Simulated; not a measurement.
# How settings change the result for generalised stacking fault on (110) of BePd (80 atoms)

One fixed geometry of generalised stacking fault on (110) of BePd (80 atoms) is solved on a ladder of settings. A setting counts as converged where the r.m.s. difference of forces stays under 1 % of the r.m.s. force.

Calculated with an electronic-structure code; Kohn-Sham DFT, PBE, PAW (set soft_2), plane waves.

## (1) The starting structure

The cell holds 80 atoms: 40 Be and 40 Pd. Cell: a = 5.626 Å, b = 7.956 Å, c = 19.903 Å, α = 90.0°, β = 88.0°, γ = 90.0°. It derives from BePd (CsCl-type). CsCl-type BePd (a = 2.813 Å), cell with z along [110], 2 x 2 x 5 periods; the third cell vector is tilted by 0.250 of [001] and lengthened by 0 Å, so the cell holds one fault; displaced by a Gaussian of 0.01 Å.

Limits known from the start: The cell is under 6 Å thick along one periodic direction, so every atom has periodic images of itself close by, which move with it. The host structure and its lattice constant were typed by rule, without a check against the phase diagram.

## (2) Plane-wave single point

This run is the reference for what follows, at a cutoff of 420 eV.

The input, input.yaml:

```yaml
crystal:
  lattice:
    - [5.626, 0.0, 0.0]
    - [0.0, 7.95637, 0.0]
    - [0.70325, 0.0, 19.89091]
  atoms:
    - { symbol: Be, position: [0.87708, 0.00027, 0.99902] }
    - { symbol: Pd, position: [0.2378, 0.99952, 0.09869] }
    - { symbol: Be, position: [0.37388, 0.99772, 0.00056] }
    - { symbol: Pd, position: [0.73693, 0.99882, 0.0999] }
    - { symbol: Be, position: [0.87226, 0.50274, 0.99906] }
    - { symbol: Pd, position: [0.23673, 0.5016, 0.099] }
    - { symbol: Be, position: [0.37654, 0.4996, 0.99955] }
    - { symbol: Pd, position: [0.73748, 0.50184, 0.09976] }
    - { symbol: Be, position: [0.98325, 0.24887, 0.09917] }
    - { symbol: Pd, position: [0.22324, 0.24839, 0.19966] }
    - { symbol: Be, position: [0.48553, 0.24766, 0.10009] }
    - { symbol: Pd, position: [0.72444, 0.25202, 0.19958] }
    - { symbol: Be, position: [0.97556, 0.99955, 0.19892] }
    - { symbol: Pd, position: [0.21124, 0.00195, 0.29996] }
    - { symbol: Be, position: [0.47291, 0.99874, 0.19967] }
    - { symbol: Pd, position: [0.71209, 0.99863, 0.29885] }
    - { symbol: Be, position: [0.98784, 0.75026, 0.09987] }
    - { symbol: Pd, position: [0.22575, 0.74929, 0.19993] }
    - { symbol: Be, position: [0.48714, 0.74924, 0.0994] }
    - { symbol: Pd, position: [0.72502, 0.74921, 0.19987] }
    - { symbol: Be, position: [0.97599, 0.49986, 0.19955] }
    - { symbol: Pd, position: [0.21001, 0.50009, 0.29973] }
    - { symbol: Be, position: [0.47611, 0.4995, 0.19923] }
    - { symbol: Pd, position: [0.7102, 0.49756, 0.2991] }
    - { symbol: Be, position: [0.96275, 0.2509, 0.29945] }
    - { symbol: Pd, position: [0.20031, 0.25171, 0.39936] }
    - { symbol: Be, position: [0.46242, 0.24974, 0.30036] }
    - { symbol: Pd, position: [0.70196, 0.25026, 0.3997] }
    - { symbol: Be, position: [0.9506, 0.99953, 0.39973] }
    - { symbol: Pd, position: [0.18815, 0.99969, 0.49944] }
    - { symbol: Be, position: [0.4514, 0.9998, 0.40005] }
    - { symbol: Pd, position: [0.6857, 0.99948, 0.49976] }
    - { symbol: Be, position: [0.96118, 0.74866, 0.29972] }
    - { symbol: Pd, position: [0.20296, 0.75219, 0.39898] }
    - { symbol: Be, position: [0.46625, 0.75156, 0.29976] }
    - { symbol: Pd, position: [0.70248, 0.74824, 0.39979] }
    - { symbol: Be, position: [0.94965, 0.50156, 0.39921] }
    - { symbol: Pd, position: [0.18633, 0.49955, 0.49931] }
    - { symbol: Be, position: [0.45264, 0.49991, 0.3998] }
    - { symbol: Pd, position: [0.68617, 0.50109, 0.49894] }
    - { symbol: Be, position: [0.93842, 0.24976, 0.49933] }
    - { symbol: Pd, position: [0.17454, 0.24995, 0.59953] }
    - { symbol: Be, position: [0.43374, 0.24911, 0.50015] }
    - { symbol: Pd, position: [0.67474, 0.25142, 0.59941] }
    - { symbol: Be, position: [0.92542, 0.00021, 0.59872] }
    - { symbol: Pd, position: [0.16257, 0.99969, 0.69931] }
    - { symbol: Be, position: [0.42465, 0.00073, 0.59911] }
    - { symbol: Pd, position: [0.66245, 0.00035, 0.70007] }
    - { symbol: Be, position: [0.93826, 0.75073, 0.49963] }
    - { symbol: Pd, position: [0.17533, 0.7509, 0.59949] }
    - { symbol: Be, position: [0.43821, 0.74847, 0.50024] }
    - { symbol: Pd, position: [0.67363, 0.75183, 0.59888] }
    - { symbol: Be, position: [0.92336, 0.49939, 0.59911] }
    - { symbol: Pd, position: [0.16299, 0.49957, 0.69905] }
    - { symbol: Be, position: [0.42369, 0.50152, 0.59953] }
    - { symbol: Pd, position: [0.66441, 0.50098, 0.69956] }
    - { symbol: Be, position: [0.91369, 0.25053, 0.70023] }
    - { symbol: Pd, position: [0.15012, 0.25085, 0.7988] }
    - { symbol: Be, position: [0.41249, 0.25239, 0.69968] }
    - { symbol: Pd, position: [0.65152, 0.24951, 0.80003] }
    - { symbol: Be, position: [0.89906, 0.00168, 0.79928] }
    - { symbol: Pd, position: [0.13857, 0.00013, 0.89897] }
    - { symbol: Be, position: [0.39758, 0.99838, 0.79997] }
    - { symbol: Pd, position: [0.63348, 0.99848, 0.89981] }
    - { symbol: Be, position: [0.91397, 0.7493, 0.6999] }
    - { symbol: Pd, position: [0.1503, 0.75012, 0.79935] }
    - { symbol: Be, position: [0.41323, 0.74919, 0.69851] }
    - { symbol: Pd, position: [0.64958, 0.7481, 0.79856] }
    - { symbol: Be, position: [0.90203, 0.49942, 0.79875] }
    - { symbol: Pd, position: [0.13921, 0.49958, 0.89919] }
    - { symbol: Be, position: [0.39734, 0.49778, 0.79971] }
    - { symbol: Pd, position: [0.63599, 0.50029, 0.89926] }
    - { symbol: Be, position: [0.88571, 0.24973, 0.89988] }
    - { symbol: Pd, position: [0.12375, 0.2494, 0.99905] }
    - { symbol: Be, position: [0.38796, 0.24971, 0.89931] }
    - { symbol: Pd, position: [0.62606, 0.24969, 0.99952] }
    - { symbol: Be, position: [0.88816, 0.75024, 0.89841] }
    - { symbol: Pd, position: [0.12592, 0.75022, 0.0001] }
    - { symbol: Be, position: [0.39091, 0.75146, 0.89852] }
    - { symbol: Pd, position: [0.62372, 0.74853, 0.99856] }
kpoints:
  mp_grid: { grid: [4, 3, 1] }
hamiltonian:
  xc: pbe
scf:
  occupations: { method: methfessel_paxton, width: 0.15 }
output:
  forces: true
  stress: true
  populations: true
  dos:
    method: { smearing: { sigma: 0.1 } }
    de: 0.1
    projected: { site_lists: { Be: [Be], Pd: [Pd] } }
  eigenvalues: true
  write_density: true
  write_potential: true
  volumetric_format: npy
  elf: true
```

Run with:

```console
dft run input.yaml --threads 4 --pin off --max-ram 8192MiB --backend cpu --events-out ev --progress --plain --runs-dir out
```

Numbers of over 12 decimals in the logs are rounded to 6 here.

The program printed:

```text
Engine: dft, aarch64-unknown-linux-gnu
Pseudopotentials: kind: paw
Pseudopotential: Be, paw, valence charge 2, recommended cutoff 420 eV (normal), Be.paw
Pseudopotential: Pd, paw, valence charge 18, recommended cutoff 420 eV (normal), Pd.paw
[... 5 lines on functional and potentials left out ...]
Crystal: 80 atoms, lattice volume = 890.368 Å³
Basis set: ecut = 420 eV, 17381 PW (Γ), exchange–correlation on 80×108×270 points (8 copies of the dense FFT grid, shifted against one another)
Bands: 480, of which v1, the nominal top of the filled ones, is band 400 counted from 1 (399 counted from 0)
Symmetry: 1 space group operations
Space group: P1 (ITA 1), of the structure as read, at distance tolerance 9.6e-5 Å
k-points: 7 of 12 (time reversal used)
[... 5 lines on functional and potentials left out ...]
Initial density: superposition of atomic densities (neutral atoms: chi_scale 0, normalization atom), corrected by the library's trained network
Initial wavefunctions: pseudopotential atomic-orbital guess
Functional: x = pbe(κ = 0.804, μ = 0.219515), c = pbe(β = 0.066725)
SCF iter   1: F=—  HF=-282668.484003 eV  |F-HF|=—  |Δ(HF+E_count)|=         —  Δρ=3.27e-3  dr2=1.31e-1  ethr=1.77e-3  ⟨swp⟩=5.0  Hψ=12078  notcnv=0  defer=141
preconditioner: auto → Kerker (q_TF=auto, 2.680 Å⁻¹)  [metal: Δε(μ)=0.017 eV  Ē_g=8.071 eV  σ=0.150 eV  W_gap=0.09  n_scr=286 (ndim 8)  ℏωp=27.3 eV  f_vac=0.000  D(μ)=48.47/eV (n_scr^D=450)]
SCF iter   2: F=—  HF=-282668.476426 eV  |F-HF|=—  |Δ(HF+E_count)|=   7.58e-3  S|Δr|=    0.00e0  Δρ=1.70e-3  dr2=5.02e-2  ethr=1.64e-5  ⟨swp⟩=1.6  Hψ=4288  notcnv=0  defer=141
SCF iter   3: F=—  HF=-282668.471884 eV  |F-HF|=—  |Δ(HF+E_count)|=   4.54e-3  S|Δr|=    0.00e0  Δρ=3.13e-4  dr2=4.65e-3  ethr=6.28e-6  ⟨swp⟩=2.0  Hψ=4486  notcnv=0  defer=141
SCF iter   4: F=—  HF=-282668.471543 eV  |F-HF|=—  |Δ(HF+E_count)|=   3.41e-4  S|Δr|=    0.00e0  Δρ=1.16e-4  dr2=6.30e-4  ethr=5.81e-7  ⟨swp⟩=2.0  Hψ=3046  notcnv=0  defer=141
SCF iter   5: F=—  HF=-282668.471491 eV  |F-HF|=—  |Δ(HF+E_count)|=   5.15e-5  S|Δr|=    0.00e0  Δρ=4.43e-5  dr2=7.88e-5  ethr=7.88e-8  ⟨swp⟩=2.0  Hψ=3058  notcnv=0  defer=141
SCF iter   6: F=—  HF=-282668.472070 eV  |F-HF|=—  |Δ(HF+E_count)|=   5.79e-4  S|Δr|=    0.00e0  Δρ=1.42e-5  dr2=7.06e-6  ethr=9.85e-9  ⟨swp⟩=2.0  Hψ=3220  notcnv=0  defer=141
SCF iter   7: F=—  HF=-282668.472070 eV  |F-HF|=—  |Δ(HF+E_count)|=   5.26e-7  S|Δr|=    0.00e0  Δρ=3.90e-6  dr2=2.38e-7  ethr=8.82e-10  ⟨swp⟩=2.0  Hψ=3060  notcnv=0  defer=141
SCF iter   8: F=-282668.472069 eV  HF=-282668.472070 eV  |F-HF|=8.04e-8  |Δ(HF+E_count)|=   2.91e-8  S|Δr|=    0.00e0  Δρ=1.67e-6  dr2=8.42e-8  ethr=1.25e-11  ⟨swp⟩=14.9  Hψ=24632  notcnv=0
SCF 1 converged in 8 iterations: F = -282668.472069 eV  dr2 = 8.42e-8
  greatest PAW one-centre occupation: 0.999 electrons in one spin orbital (limit 2), on the Pd atom at site 1 (counted from 0), in its partial waves of l = 0
SCF converged after 8 iterations
Stability not checked: this state was not tested for a lower state beside it, because cold or Methfessel-Paxton smearing, or corrected tetrahedra, fill the levels in a way that the test cannot read (fill_not_monotonic; see scf.lower_state_search)
Free energy (F): -282668.472069 eV
Harris-Foulkes:  -282668.472070 eV  (|F-HF|=8.04e-8)
Internal energy: -282668.388257 eV  (E = F + TS)
E sigma→0 (E₀):  -282668.451116 eV
Entropy (-TS):   -0.083812 eV (-1.048 meV/atom)
Fermi energy:    16.921277 eV
Step filling:    the computed levels leave a gap of 0.0163 eV = 0.1 smearing widths at the electron count; against every level under it full and every level over it empty, smearing changes F+E_penalty+E_count by -31.354 meV and its σ→0 estimate by -10.400 meV
--- Per-component energies (eV) ---
  E_band       = -7606.003389
  E_kinetic    = 21379.405228
  E_local      = -88178.896179  (includes V_loc(G=0)·N_el)
  E_nonlocal   = 8796.251987
  E_hartree    = 36480.625341
  E_xc         = -7578.896696
  E_vxc        = -9355.317198  (∫ρ·V_xc dr)
  E_paw        = -152369.382325  (= ΣΔE_a)
  E_vpaw       = -13208.740381  (= ΣTr[D̂ρ^β])
  E_aug_tail   = 0.008998  (compensation charges beyond the density's cutoff)
  E_ewald      = -101197.504612
  E_smearing   = -0.083812  (= −TS)
  E_closure    = 0.000000  (closes the sum)
  Σ components = -282668.472069   (vs F -282668.472069, Δ=0.00e0)
--- Forces (eV/Å), atoms counted from 1 ---
  atom   1  Be     0.55170785    -0.03237173    -1.08054332
  atom   2  Pd    -0.72899225     0.02592702     1.00442359
  atom   3  Be     0.75610236     0.09914921    -1.53516492
  atom   4  Pd    -0.56215240    -0.00388740     0.48566977
  atom   5  Be     0.67905850    -0.12568006    -1.18420464
  atom   6  Pd    -0.57528457    -0.20360877     0.75545384
  atom   7  Be     0.62516795    -0.03782135    -1.25510204
  atom   8  Pd    -0.60652821    -0.12938325     0.52892835
  atom   9  Be    -0.56760733     0.04904024     1.17170885
  atom  10  Pd     0.07504250     0.11235919    -0.04857308
  atom  11  Be    -0.57301693     0.10747257     1.10157596
  atom  12  Pd    -0.02776078    -0.19501669    -0.01371984
  atom  13  Be    -0.10244089    -0.00286058     0.09271184
  atom  14  Pd     0.03337418    -0.10748537    -0.01837300
[...]
atom  79  Be    -0.05208925    -0.08291437     0.01077521
  atom  80  Pd     0.70556506     0.10094933    -0.46856270
  max |Σ_I F_I| component: 8.01e-6 eV/Å
--- Stress (GPa, compression-positive) ---
        4.501275       0.005174      -2.416443
        0.005174       2.359046       0.020498
       -2.416443       0.020498       5.063797
  P = ⅓ Tr σ = 3.9747 GPa (39.747 kbar)
--- Band table (eV; the first three rows and the last of 7) ---
  k-point 0: bands = ["-68.5509", "-68.5288", "-68.5237", "-68.5195", [... 464 levels ...], "23.1678", "23.1802", "23.2601", "23.2772", "23.3286", "23.3752", "23.4111", "23.4833", "23.5992", "23.6292", "23.6477", "23.6525"]
[...]
--- Löwdin populations: 80 sites ---
  site symbol       q [e]
     0     Be      1.3942
     1     Pd     17.6128
     2     Be      1.3954
[...]
79     Pd     17.6109
  spilling = 0.050195 (of n_electrons = 800.000000)
```

The job ended after 4 min (4 threads of Arm Neoverse V2, shared host; peak memory 4.9 GiB; 16 min of CPU time).

The column dr2 measures how far the density is from self-consistency, as an energy; F and HF (Harris–Foulkes) agree once it is small.

The program notes that it cut back its work space to fit the memory limit.

The run gave:

* free energy: -282668.4721 eV
* free energy per atom: -3533.3559 eV/atom
* SCF cycles: 8
* pressure: 3.975 GPa
* r.m.s. force component: 0.3088 eV/Å
* longest force: 1.714 eV/Å
* Fermi energy: 16.92 eV
* levels partly filled by over 2 per cent: 40
* spilling of the projection: 0.05019

The r.m.s. force component of 0.31 eV/Å and the pressure of 4.0 GPa set the scale for the differences below.

## (3) Cutoff 200 eV

A lower cutoff means fewer plane waves; the question is what that does to the forces. It goes from 420 to 200 eV.

Changes to input.yaml since step 2:

```diff
@@ -22,5 +22,3 @@
   eigenvalues: true
-  write_density: true
-  write_potential: true
-  volumetric_format: npy
-  elf: true
+basis:
+  ecutwfc: "200 eV"
```

The program printed:

```text
Warning: basis.ecutwfc = 200 eV is below the records' recommended 420 eV, and the density's cutoff is lower with it unless basis.ecutrho_ratio is high enough to keep the records' density cutoff: compare with a run at a higher cutoff
[...]
Crystal: 80 atoms, lattice volume = 890.368 Å³
Basis set: ecut = 200 eV, 5737 PW (Γ), exchange–correlation on 54×80×192 points (8 copies of the dense FFT grid, shifted against one another)
Bands: 480, of which v1, the nominal top of the filled ones, is band 400 counted from 1 (399 counted from 0)
Symmetry: 1 space group operations
[...]
k-points: 7 of 12 (time reversal used)
[...]
SCF iter   1: F=—  HF=-282230.449776 eV  |F-HF|=—  |Δ(HF+E_count)|=         —  Δρ=1.58e-1  dr2=1.34e2  ethr=1.77e-3  ⟨swp⟩=5.3  Hψ=12278  notcnv=0  defer=65
[...]
SCF iter  10: F=-282180.905630 eV  HF=-282180.905630 eV  |F-HF|=2.63e-8  |Δ(HF+E_count)|=   4.57e-7  S|Δr|=    0.00e0  Δρ=1.43e-6  dr2=3.71e-8  ethr=1.25e-11  ⟨swp⟩=9.1  Hψ=17380  notcnv=0
SCF 1 converged in 10 iterations: F = -282180.905630 eV  dr2 = 3.71e-8
[...]
SCF converged after 10 iterations
[...]
Free energy (F): -282180.905630 eV
[...]
Internal energy: -282180.812257 eV  (E = F + TS)
E sigma→0 (E₀):  -282180.882287 eV
Entropy (-TS):   -0.093374 eV (-1.167 meV/atom)
Fermi energy:    16.789891 eV
[...]
--- Forces (eV/Å), atoms counted from 1 ---
  atom   1  Be     0.53888884    -0.00504233    -0.98300683
  atom   2  Pd    -0.39015866    -0.01898384     0.87398911
  atom   3  Be     0.73529571     0.04810570    -1.51232554
  atom   4  Pd    -0.20731768    -0.02941552     0.45432355
  atom   5  Be     0.61421173    -0.07171163    -1.09653320
  atom   6  Pd    -0.28122729     0.00397824     0.60915063
  atom   7  Be     0.62159601    -0.01461741    -1.20209771
  atom   8  Pd    -0.21733369    -0.00034635     0.54241482
  atom   9  Be    -0.56702522     0.02115903     1.09388627
  atom  10  Pd    -0.01308427    -0.04036250     0.06193010
  atom  11  Be    -0.55374120     0.05245227     1.02193489
  atom  12  Pd     0.01034662     0.03908215     0.05683957
  atom  13  Be    -0.09660709    -0.00163783     0.10337684
  atom  14  Pd    -0.02538101     0.03753908     0.02925593
[...]
atom  79  Be     0.01527150    -0.03975918    -0.03420417
  atom  80  Pd     0.22510792     0.00484840    -0.53093164
  max |Σ_I F_I| component: 1.13e-4 eV/Å
--- Stress (GPa, compression-positive) ---
        2.828676       0.014860      -1.686352
        0.014860       1.686613      -0.011598
       -1.686352      -0.011598       3.790855
  P = ⅓ Tr σ = 2.7687 GPa (27.687 kbar)
--- Band table (eV; the first three rows and the last of 7) ---
[...]
--- Löwdin populations: 80 sites ---
  site symbol       q [e]
     0     Be      1.3852
     1     Pd     17.6939
     2     Be      1.3862
[...]
79     Pd     17.6930
  spilling = 0.046282 (of n_electrons = 800.000000)
```

The job ended after 1.9 min (4 threads; peak memory 3.6 GiB; 7.4 min of CPU time).

The program notes that the cutoff lies under the one recommended for these potentials.

Forces differ from the reference by 100 meV/Å r.m.s., 32 % of their size, far over a tolerance of 1 %; the energy by +6095 meV/atom and the pressure by -1.2 GPa. The setting is coarser than the default on purpose.

## (4) Dispersion D4

Semilocal functionals miss long-range dispersion, so a term for it is added. Such a term doesn't depend on the density, so the levels stay.

This step: Kohn-Sham DFT, PBE+D4, PAW (set soft_2), plane waves.

Changes to input.yaml since step 3:

```diff
@@ -11,2 +11,3 @@
   xc: pbe
+  dispersion: d4
 scf:
@@ -18,3 +19,3 @@
   dos:
-    method: { smearing: { sigma: 0.1 } }
+    method: { smearing: { sigma: 0.15 } }
     de: 0.1
@@ -22,3 +23 @@
   eigenvalues: true
-basis:
-  ecutwfc: "200 eV"
```

The program printed:

```text
[...]
Crystal: 80 atoms, lattice volume = 890.368 Å³
Basis set: ecut = 420 eV, 17381 PW (Γ), exchange–correlation on 80×108×270 points (8 copies of the dense FFT grid, shifted against one another)
Bands: 480, of which v1, the nominal top of the filled ones, is band 400 counted from 1 (399 counted from 0)
Symmetry: 1 space group operations
[...]
k-points: 7 of 12 (time reversal used)
[...]
SCF iter   1: F=—  HF=-282693.160055 eV  |F-HF|=—  |Δ(HF+E_count)|=         —  Δρ=3.27e-3  dr2=1.31e-1  ethr=1.77e-3  ⟨swp⟩=5.0  Hψ=12078  notcnv=0  defer=141
[...]
SCF iter   7: F=—  HF=-282693.148122 eV  |F-HF|=—  |Δ(HF+E_count)|=   5.26e-7  S|Δr|=    0.00e0  Δρ=3.90e-6  dr2=2.38e-7  ethr=8.82e-10  ⟨swp⟩=2.0  Hψ=3060  notcnv=0  defer=141
SCF iter   8: F=-282693.148122 eV  HF=-282693.148122 eV  |F-HF|=8.07e-8  |Δ(HF+E_count)|=   2.89e-8  S|Δr|=    0.00e0  Δρ=1.67e-6  dr2=8.44e-8  ethr=1.25e-11  ⟨swp⟩=11.0  Hψ=15889  notcnv=0
SCF 1 converged in 8 iterations: F = -282693.148122 eV  dr2 = 8.44e-8
[...]
SCF converged after 8 iterations
[...]
Free energy (F): -282693.148122 eV
[...]
Internal energy: -282693.064309 eV  (E = F + TS)
E sigma→0 (E₀):  -282693.127169 eV
Entropy (-TS):   -0.083812 eV (-1.048 meV/atom)
Fermi energy:    16.921277 eV
[...]
Σ components = -282693.148122   (vs F -282693.148122, Δ=0.00e0)
--- Forces (eV/Å), atoms counted from 1 ---
  atom   1  Be     0.54968127    -0.03257102    -1.08072260
  atom   2  Pd    -0.73057483     0.02581633     1.00485778
  atom   3  Be     0.75388877     0.09881163    -1.53454854
  atom   4  Pd    -0.56405540    -0.00418631     0.48617637
[...]
atom  80  Pd     0.70787989     0.10118710    -0.46920671
  max |Σ_I F_I| component: 1.07e-5 eV/Å
--- Stress (GPa, compression-positive) ---
        0.144254       0.005159      -2.414612
        0.005159      -2.002601       0.020557
       -2.414612       0.020557       0.700588
  P = ⅓ Tr σ = -0.3859 GPa (-3.859 kbar)
--- Band table (eV; the first three rows and the last of 7) ---
[...]
--- Löwdin populations: 80 sites ---
  site symbol       q [e]
     0     Be      1.3942
     1     Pd     17.6128
     2     Be      1.3954
[...]
79     Pd     17.6109
  spilling = 0.050195 (of n_electrons = 800.000000)
```

Wall time 3.7 min (4 threads); peak memory 4.9 GiB.

Forces differ from the reference by 0.56 meV/Å r.m.s., 0.18 % of their size; the pressure by -4.4 GPa.

(Continued in part 2 of 2.)

[Logs are printed without paths, hosts, clocks, repeated set-up lines and the standing remarks that a program may print on its own settings, such as how far it seeks lower states.]

[Hosts, paths, dates, database ids (printed as entryN), source tags and the programs' standing remarks are cut or masked in the printed files.]
